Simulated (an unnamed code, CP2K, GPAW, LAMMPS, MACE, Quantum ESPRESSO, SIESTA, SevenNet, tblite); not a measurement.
# Liquid N-methylformamide at 298 K (108 atoms): other programs against plane waves

One geometry of liquid N-methylformamide at 298 K (108 atoms) is solved by several programs and methods. How far do their forces lie from a plane-wave PBE run?

Results are calculated, not measured.

## Step 1: The structure

The cell holds 108 atoms (24 C, 12 N, 12 O and 60 H), with edges of 10.55, 10.55 and 10.55 Å. Recipe: 12 N-methylformamide placed at random, at 1 g/cm³; overlaps pushed apart, then 10 ps at 398 K with MMFF94 bonds, angles, torsions, charges and radii (Halgren, J. Comput. Chem. 17, 490 (1996)) in harmonic and 12-6 forms. Snapshot after 20 ps at 298 K and fixed volume. The density is 1.00 g/cm³.

## Step 2: The reference input

Quantum ESPRESSO 7.5: Kohn-Sham DFT, PBE, SSSP efficiency 1.3.0 pseudopotentials, plane waves. Its input, pw.in:

```
&control
  calculation = 'scf'
  pseudo_dir = './pseudo'
  outdir = './tmp'
  disk_io = 'none'
  tprnfor = .true.
  tstress = .true.
/
&system
  ibrav = 0
  nat = 108
  ntyp = 4
  ecutwfc = 60
  ecutrho = 480
  nosym = .true.
  occupations = 'smearing'
  smearing = 'fd'
  degauss = 0.003675
/
&electrons
  conv_thr = 5.4e-07
  electron_maxstep = 100
  mixing_beta = 0.4
  mixing_mode = 'plain'
  diagonalization = 'david'
/
ATOMIC_SPECIES
C 12.011 C.upf
N 14.007 N.upf
O 15.999 O.upf
H 1.008 H.upf
CELL_PARAMETERS angstrom
10.55022 0.00000 0.00000
0.00000 10.55022 0.00000
0.00000 0.00000 10.55022
ATOMIC_POSITIONS crystal
C 0.42340 0.99094 0.26126
N 0.29106 0.97238 0.25605
C 0.21021 0.04448 0.32787
O 0.24104 0.12450 0.40725
[... 102 atom lines left out ...]
H 0.93444 0.06673 0.95501
H 0.94476 0.96828 0.13852
K_POINTS gamma
```

```console
$ OMP_NUM_THREADS=1 mpirun -np 2 pw.x -in pw.in > output.txt
```

The job ended after 2.4 min (2 MPI ranks of Arm Neoverse V1, shared host; peak memory 2.6 GiB).

It converged with an r.m.s. force component of 0.95 eV/Å and a pressure of 2.3 GPa.

Its highest filled and lowest empty levels lie 4.05 eV apart on its k-points.

## Step 3: What was run beside it

- CP2K 2026.2: Gaussian basis with GTH pseudopotentials and a plane-wave density; labels give functional, basis (MOLOPT sets; SR short-range, UZH the newer set with its own potentials), grid cutoff/relative cutoff and solver (OT: orbital transformation; TRS4, TC2, SIGN: linear-scaling purification with its sparsity filter), or its built-in tight binding.
- GPAW 26.7.0: PAW with atomic orbitals (LCAO), plane waves or a real-space grid of spacing h.
- MACE: machine-learned potential, published weights.
- SIESTA 5.4.2: numerical atomic orbitals, whose automatically made sets are far from complete, with PseudoDojo norm-conserving potentials that we converted to its format (checked against plane waves on the same files for H, C, O, Si, Ge and Ca alone); labels give functional, basis size, energy shift and mesh cutoff.
- SevenNet: machine-learned potential, published weights.
- tblite 0.8.0: extended tight binding, driven from Python.

All use the same cell and atoms, and the electronic-structure runs the same k-mesh.

## Step 4: All runs compared

Differences are against the reference: forces as r.m.s. over components, share as that over the reference's r.m.s. force, slope as the fitted ratio of a run's forces to the reference's.

```csv
run,"Δ force, r.m.s. (meV/Å)",share (%),slope,Δ pressure (GPa),Δ gap (eV),cores,CPU time,memory (GiB)
reference,-,-,-,-,-,2,4.8 min,2.6
"CP2K PBE, DZVP-MOLOPT-SR, 210/50 Ry, OT DIIS (coarse)",143,15.1,1.036,0.632,0.0231,2,-,-
"CP2K PBE, DZVP-MOLOPT-SR, 300/50 Ry, OT DIIS (coarse)",141,14.9,1.038,0.587,0.0209,2,-,-
"GPAW PBE, LCAO dzp, h 0.18 Å",375,39.5,1.140,-,-0.0156,2,-,-
"GPAW PBE, LCAO sz(dzp), h 0.18 Å (coarse)",2439,257,1.801,-,-0.731,1,-,-
"GPAW PBE, LCAO szp(dzp), h 0.18 Å (coarse)",1304,137,1.148,-,-0.413,1,-,-
MACE MP-0b2 small potential,130,13.7,1.006,0.462,-,1,-,-
MACE MPA-0 medium potential,115,12.1,1.020,0.322,-,1,-,-
"SIESTA PBE, DZP, shift 0.01 Ry, mesh 500 Ry",367,38.6,1.111,2.29,-0.0636,2,-,-
"SIESTA PBE, DZP, shift 0.04 Ry, mesh 500 Ry (coarse)",455,47.9,0.914,-5.11,-0.228,2,-,-
"SIESTA PBE, SZP, shift 0.01 Ry, mesh 500 Ry (coarse)",1227,129,1.345,8.72,-0.311,2,-,-
"SIESTA RPBE, PBE potentials, DZP, shift 0.01 Ry, mesh 500 Ry",318,33.4,1.099,3.01,-0.0372,2,-,-
SevenNet l3i5 potential,104,11.0,1.016,0.105,-,1,-,-
tblite GFN1-xTB,338,35.6,0.849,-2.82,-,1,-,-
tblite GFN2-xTB,456,48.0,0.784,-3.35,-,1,-,-
```

Rows marked coarse were listed beforehand as settings not expected to be converged; some can still land near the reference.

Runs without a result: CP2K HSE06 with ADMM, PBE0 potentials, DZVP-UZH, 600/50 Ry, OT DIIS (cut off at its time limit).

CPU time is summed over cores on shared hosts, so it is rough.

## Step 5: What came out

Forces lie from 11 % (SevenNet l3i5 potential) to 257 % (GPAW PBE, LCAO sz(dzp), h 0.18 Å, coarse) of the reference's r.m.s. force of 0.95 eV/Å away from it. The PBE runs in local orbitals, coarse settings apart, differ by 39 % (SIESTA PBE, DZP, shift 0.01 Ry, mesh 500 Ry) to 40 % (GPAW PBE, LCAO dzp, h 0.18 Å); basis, grid and potentials can all enter. Tight binding differs by 36 % (tblite GFN1-xTB) to 48 % (tblite GFN2-xTB); it is another model, with fitted parameters of its own, and the xTB methods hold dispersion. Machine-learned potentials differ by 11 % (SevenNet l3i5 potential) to 14 % (MACE MP-0b2 small potential); they were trained on other programs' data.

Rows with another functional or a dispersion term differ by 33 % (SIESTA RPBE, PBE potentials, DZP, shift 0.01 Ry, mesh 500 Ry), which mixes the change of model with differences of basis and potentials, some of them made for another functional. Runs with settings chosen to be coarse differ by 15 % (CP2K PBE, DZVP-MOLOPT-SR, 300/50 Ry, OT DIIS) to 257 % (GPAW PBE, LCAO sz(dzp), h 0.18 Å), their programs' other errors included. From CP2K PBE, DZVP-MOLOPT-SR, 210/50 Ry, OT DIIS to the finer CP2K PBE, DZVP-MOLOPT-SR, 300/50 Ry, OT DIIS the share goes from 15.1 to 14.9 %, so the grid isn't what parts these runs from the reference. Pressures at PBE, coarse settings apart, lie +2.29 GPa from the reference's. Gaps at PBE, coarse settings apart, lie -0.06 to -0.02 eV from the reference's.

**Limits.** Periodic xTB results under one method name differ between programs and library versions. With short bonds to hydrogen, sets of potentials differ among themselves by several per cent in forces even at converged cutoffs, so the reference isn't exact here either. The reference's pressure holds the uncorrected Pulay stress of its 60 Ry basis, so small pressure differences may be the reference's own error. Machine-learned potentials mimic data converged in k, so the reference's own k-point error enters their differences. The network of contacts between molecules at the start is that of the classical potential that made the cell, and needn't be the one that DFT or experiment would give. The reference's PBE has no dispersion term, which matters for the binding between molecules or layers. The density was typed from a rule of thumb and may lie off the real one at this temperature. The electronic-structure runs sample only Γ, in a cell whose shortest periodic width is 11 Å. Where levels are smeared, the DFT runs use Fermi–Dirac occupations at 580 K (0.05 eV), and energies are free energies. The reference's cutoffs and mesh weren't converged further here.

[Logs are printed without paths, hosts, clocks, repeated set-up lines and the standing remarks that a program may print on its own settings, such as how far it seeks lower states.]

[Hosts, paths, dates, database ids (printed as entryN), source tags and the programs' standing remarks are cut or masked in the printed files.]

[Cells were taken only where this reference lay near another plane-wave run.]

[The MMFF94 radii named for the starting cell were scaled by 0.96; in molecules described by MMFF94, hydrogen bound to N, O or S took a small fixed 12-6 site in their place.]
